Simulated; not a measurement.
**CdH2SO (model structure): convergence and level of theory in optics**

How far do the settings move the optical read-outs of CdH2SO (model structure)? The cell was made here by substitution or stacking, whether or not such a phase is known.

Method: DFT, PBE, plane-wave PAW, default files, scalar-relativistic, independent-particle optical response without local fields.

Report form: the programs' logs are mostly left out.

### Step 1. The starting structure

The cell holds 5 atoms: 1 Cd, 1 S, 1 O and 2 H. Cell: a = 3.958 Å, b = 3.958 Å, c = 32.897 Å, α = 90.0°, β = 90.0°, γ = 59.1°. The O of the upper face replaced by S in a single layer of CdH2O2. Vacuum lies along c. The height across the vacuum is the one that the program set for its solve, not the one typed.

### Step 2. Relaxation

Spectra hang on bond lengths, so the cell is first brought to its minimum.

This step: DFT, PBE, plane-wave PAW, default files, scalar-relativistic, relaxation.

File input.yaml:

```yaml
crystal:
  lattice:
    - [3.9580341, 0.0, 0.0]
    - [2.03087751, 3.3972887, 0.0]
    - [0.0, 0.0, 20.12061827]
  atoms:
    - { symbol: Cd, position: [0.31739198, 0.32824498, 0.5] }
    - { symbol: S, position: [0.0, 0.0, 0.56195334] }
    - { symbol: O, position: [0.64563695, 0.64563695, 0.43804666] }
    - { symbol: H, position: [0.09091684, 0.91059284, 0.61303153] }
    - { symbol: H, position: [0.73504411, 0.55472011, 0.38696847] }
  periodic: [true, true, false]
kpoints:
  mp_grid: { grid: [8, 8, 1] }
scf:
  occupations: { method: fermi_dirac, width: 0.05 }
hamiltonian:
  xc: pbe
  pseudopotentials: { kind: paw }
output:
  forces: true
  stress: true
relax:
  f_tol: 0.02
  max_steps: 50
  cell: {}
```

Run with:

```bash
dft run input.yaml --threads 4 --pin off --max-ram 8192MiB --backend cpu --events-out ev --progress --plain --runs-dir out
```

Elapsed: 34 s, on 4 threads of AMD EPYC 9R45 (Zen 5), shared host; peak memory 0.9 GiB; 2.1 min of CPU time.

With the open boundary the program solves in a cell lengthened to 32.9 Å along the normal; volumes below are of that cell.

The steps of the relaxation:

```
step  energy less that of the first step (eV)  largest force component (eV/Å)  volume (Å³)
   1                                   0.0000                         12.9579       442.35
   2                                  -1.4720                          4.4142       440.49
   3                                  -1.7254                          1.6395       437.41
   4                                  -1.8201                          0.5173       437.83
   5                                  -1.8280                          0.2149       437.38
   6                                  -1.8335                          0.0279       437.91
   7                                  -1.8348                          0.0351       438.36
   8                                  -1.8408                          0.2859       441.08
   9                                  -1.8695                          0.1135       436.38
  10                                  -1.8627                          0.8153       433.41
  11                                  -1.8808                          0.0471       433.55
  12                                  -1.8847                          0.2178       430.97
  13                                  -1.8881                          0.0101       427.32
 14*                                  -1.8899                          0.0103       427.32
  15                                  -1.8904                          0.0171       427.33
 16*                                  -1.8904                          0.0171       427.33
```

Relaxation steps marked * repeat the geometry before them on a plane-wave basis chosen anew for their cell, so energy and pressure can jump there. Relaxation step 10 was tried and not accepted.

```
cell as run  before  after  change
      a (Å)   3.958  4.195  +6.0 %
      b (Å)   3.958  3.738  -5.6 %
      γ (°)   59.13  55.95  -5.4 %
```

The atoms that moved most (Å, along periodic axes as changes of fractional coordinates times the final cell, across vacuum about the mean position):

```
atom      dx      dy      dz  length
  H4  -0.249  -0.445   0.065   0.514
  H5  -0.034   0.353   0.095   0.368
 Cd1   0.116  -0.016  -0.192   0.225
  O3   0.152   0.049   0.039   0.164
  S2   0.015   0.059  -0.008   0.061
```

The relaxation ends with a largest force component of 0.017 eV/Å.

### Step 3. Spectrum

The spectrum is a sum over vertical transitions between filled and empty bands at the fixed density, so many empty bands are needed.

This step: DFT, PBE, plane-wave PAW, default files, scalar-relativistic, independent-particle optical response without local fields.

File input.yaml:

```yaml
crystal:
  lattice:
    - [4.1943787102, -0.0371532998, 0.0]
    - [2.120256848, 3.0781948523, 0.0]
    - [0.0, 0.0, 32.8970570704]
  atoms:
    - { symbol: Cd, position: [0.3476551493, 0.3232776167, 0.2999851271] }
    - { symbol: S, position: [-0.0060824453, 0.019124453, 0.3434741023] }
    - { symbol: O, position: [0.6736100353, 0.6618476571, 0.2691060104] }
    - { symbol: H, position: [0.1045210335, 0.7661988582, 0.3769169247] }
    - { symbol: H, position: [0.6692861072, 0.6687462949, 0.2395769719] }
  periodic: [true, true, false]
kpoints:
  mp_grid: { grid: [8, 9, 1] }
scf:
  occupations: { method: fixed }
hamiltonian:
  xc: pbe
  pseudopotentials: { kind: paw }
output:
  optics:
    e_range: [0, 15]
    de: 0.05
    sigma: 0.15
    nscf_kmesh: { grid: [12, 12, 1] }
    bands: { spectra_wanted_up_to: 15 }
```

Elapsed: 53 s, on 4 threads; peak memory 2.8 GiB.

This step gave:

| Property | Result |
| --- | --- |
| static polarisability along x | 1.573 Å |
| onset (0.5 % absorbance, or the direct gap if higher) | 2.190 eV |
| strongest absorbance peak | 8.294 eV |
| peak absorbance | 9.941 % |
| least direct gap on the mesh | 1.810 eV |
| bands summed | 93 |
| spectra valid up to | 20.39 eV |
| program's estimate of the k-sum error in Im epsilon | 0.05 % |
| electrons in the f-sum | 13.61 |

The absorbance of the free sheet has structure finer than the step of the table below, so its rows give means over 0.5 eV, whole bins alone (the curve runs from 0 to 15 eV). Peaks (eV: height): E ∥ x 5.90: 8.06, 8.30: 9.94, 12.20: 7.17; E ∥ y 5.10: 10.1, 5.75: 8.27, 8.05: 9.45, 9.05: 8.34, 11.60: 7.11.

The absorbance of the free sheet by photon energy; means over each step:

```
photon energy (eV)  E ∥ x (%)  E ∥ y (%)
               1.0          0          0
               1.5     0.0135     3.4e-4
               2.0      0.371     0.0367
               2.5      0.737      0.420
               3.0      0.896      0.511
               3.5       2.27       2.11
               4.0       3.13       3.17
               4.5       2.74       3.66
               5.0       4.30       8.11
               5.5       6.51       7.22
               6.0       7.66       7.94
               6.5       7.46       6.96
               7.0       6.58       6.81
               7.5       6.50       6.19
               8.0       8.77       8.81
               8.5       9.06       7.23
               9.0       7.34       7.55
               9.5       6.10       7.08
              10.0       5.67       6.79
              10.5       5.25       6.39
              11.0       6.52       6.52
              11.5       6.46       6.54
              12.0       6.19       5.71
              12.5       5.98       5.73
              13.0       4.85       4.42
              13.5       4.18       4.24
              14.0       4.03       4.24
              14.5       3.99       4.10
```

### Step 4. Functional PBEsol

Another local or semilocal functional on the same cell shows how much of the result is the choice of functional.

This step: DFT, PBEsol, plane-wave PAW, default files, scalar-relativistic, independent-particle optical response without local fields.

input.yaml: that of step 3 with these lines changed.

```diff
@@ -17,3 +17,3 @@
 hamiltonian:
-  xc: pbe
+  xc: pbesol
   pseudopotentials: { kind: paw }
```

The job ended after 55 s (4 threads; peak memory 2.8 GiB; 3.6 min of CPU time).

Read-outs, printed or worked out from the files:

```
static polarisability along x                         : 1.631 Å
onset (0.5 % absorbance, or the direct gap if higher) : 2.128 eV
strongest absorbance peak                             : 8.204 eV
peak absorbance                                       : 9.761 %
least direct gap on the mesh                          : 1.789 eV
spectra valid up to                                   : 20.37 eV
electrons in the f-sum                                : 13.70
```

The absorbance of the free sheet, E ∥ x has structure finer than the step of the table below, so its rows give means over 0.5 eV, whole bins alone (the curve runs from 0 to 15 eV). Peaks (eV: height): base run 5.90: 8.06, 8.30: 9.94, 12.20: 7.17; functional PBEsol 5.85: 8.37, 8.20: 9.76, 11.00: 6.93, 12.15: 7.09.

The runs together, line E ∥ x. Table of absorbance of the free sheet, E ∥ x by photon energy; means over each step:

```
photon energy (eV)  base run (%)  functional PBEsol (%)
               1.0             0                      0
               1.5        0.0135                 0.0194
               2.0         0.371                  0.408
               2.5         0.737                  0.783
               3.0         0.896                  0.949
               3.5          2.27                   2.40
               4.0          3.13                   3.26
               4.5          2.74                   2.98
               5.0          4.30                   5.08
               5.5          6.51                   7.24
               6.0          7.66                   7.96
               6.5          7.46                   7.07
               7.0          6.58                   6.30
               7.5          6.50                   6.73
               8.0          8.77                   9.15
               8.5          9.06                   8.78
               9.0          7.34                   7.20
               9.5          6.10                   6.15
              10.0          5.67                   5.59
              10.5          5.25                   5.40
              11.0          6.52                   6.68
              11.5          6.46                   6.27
              12.0          6.19                   6.41
              12.5          5.98                   5.82
              13.0          4.85                   4.46
              13.5          4.18                   4.12
              14.0          4.03                   4.01
              14.5          3.99                   4.15
```

The static polarisability goes from 1.57 to 1.63 Å, the least direct gap goes from 1.81 to 1.79 eV, the onset goes from 2.19 to 2.13 eV and the strongest peak goes from 8.29 to 8.20 eV, at about the same cost.

### Step 5. Settings drawn wide

A setting or two is moved away from the usual value to see whether the spectrum cares.

This step: DFT, PBE, plane-wave PAW, default files, scalar-relativistic, independent-particle optical response without local fields.

input.yaml: that of step 4 with these lines changed.

```diff
@@ -13,7 +13,8 @@
 kpoints:
-  mp_grid: { grid: [8, 9, 1] }
+  mp_grid: { grid: [4, 4, 1] }
 scf:
   occupations: { method: fixed }
+  lower_state_search: light
 hamiltonian:
-  xc: pbesol
+  xc: pbe
   pseudopotentials: { kind: paw }
```

Run time: 50 s. Hardware: 4 threads; peak memory 2.8 GiB; 3.2 min of CPU time.

The run finished with changed settings (kpoints.mp_grid.grid = [4, 4, 1] and scf.lower_state_search = "light"); it serves as a test.

The static polarisability stays at 1.57 Å, the least direct gap stays at 1.81 eV, the onset stays at 2.19 eV and the strongest peak stays at 8.29 eV, at about the same cost.

The absorbance of the free sheet, E ∥ x has structure finer than the step of the table below, so its rows give means over 0.5 eV, whole bins alone (the curve runs from 0 to 15 eV). Peaks (eV: height): sound run 5.90: 8.06, 8.30: 9.94, 12.20: 7.17; this run 5.85: 8.05, 8.30: 9.94, 12.20: 7.17.

The runs together, line E ∥ x. Absorbance of the free sheet, E ∥ x against photon energy; means over each step:

```
photon energy (eV)  sound run (%)  this run (%)
               1.0              0             0
               1.5         0.0135        0.0135
               2.0          0.371         0.372
               2.5          0.737         0.737
               3.0          0.896         0.896
               3.5           2.27          2.27
               4.0           3.13          3.13
               4.5           2.74          2.74
               5.0           4.30          4.32
               5.5           6.51          6.53
               6.0           7.66          7.66
               6.5           7.46          7.46
               7.0           6.58          6.58
               7.5           6.50          6.51
               8.0           8.77          8.78
               8.5           9.06          9.05
               9.0           7.34          7.33
               9.5           6.10          6.09
              10.0           5.67          5.67
              10.5           5.25          5.26
              11.0           6.52          6.52
              11.5           6.46          6.46
              12.0           6.19          6.20
              12.5           5.98          5.97
              13.0           4.85          4.84
              13.5           4.18          4.18
              14.0           4.03          4.03
              14.5           3.99          3.99
```

### Step 6. Summary of results

```yaml
static_polarisability_along_x: 1.57 Å
onset_0p5_absorbance_or_the_direct_gap_if_higher: 2.19 eV
strongest_absorbance_peak: 8.29 eV
peak_absorbance: 9.94 %
```

What this shows: The static polarisability moves in “functional PBEsol” (+4 %). In the base run the highest peak of the absorbance is 9.9 % of normally incident light, at 8.29 eV (E ∥ x, up to 15 eV). Excitons and phonon-assisted transitions are missing, and so are local fields; PBE gaps are as a rule too small, which pulls the onset down and the polarisability up. In the base run ε includes the program's bounded estimate of what the bands above those summed add. In the base run the cell is 32.9 Å high, and the in-plane polarisability is (ε − 1) times that height over 4π; a run in another cell uses its own height.

[Logs are printed without paths, hosts, clocks, repeated set-up lines and the standing remarks that a program may print on its own settings, such as how far it seeks lower states.]

[Hosts, paths, dates, database ids (printed as entryN), source tags and the programs' standing remarks are cut or masked in the printed files.]
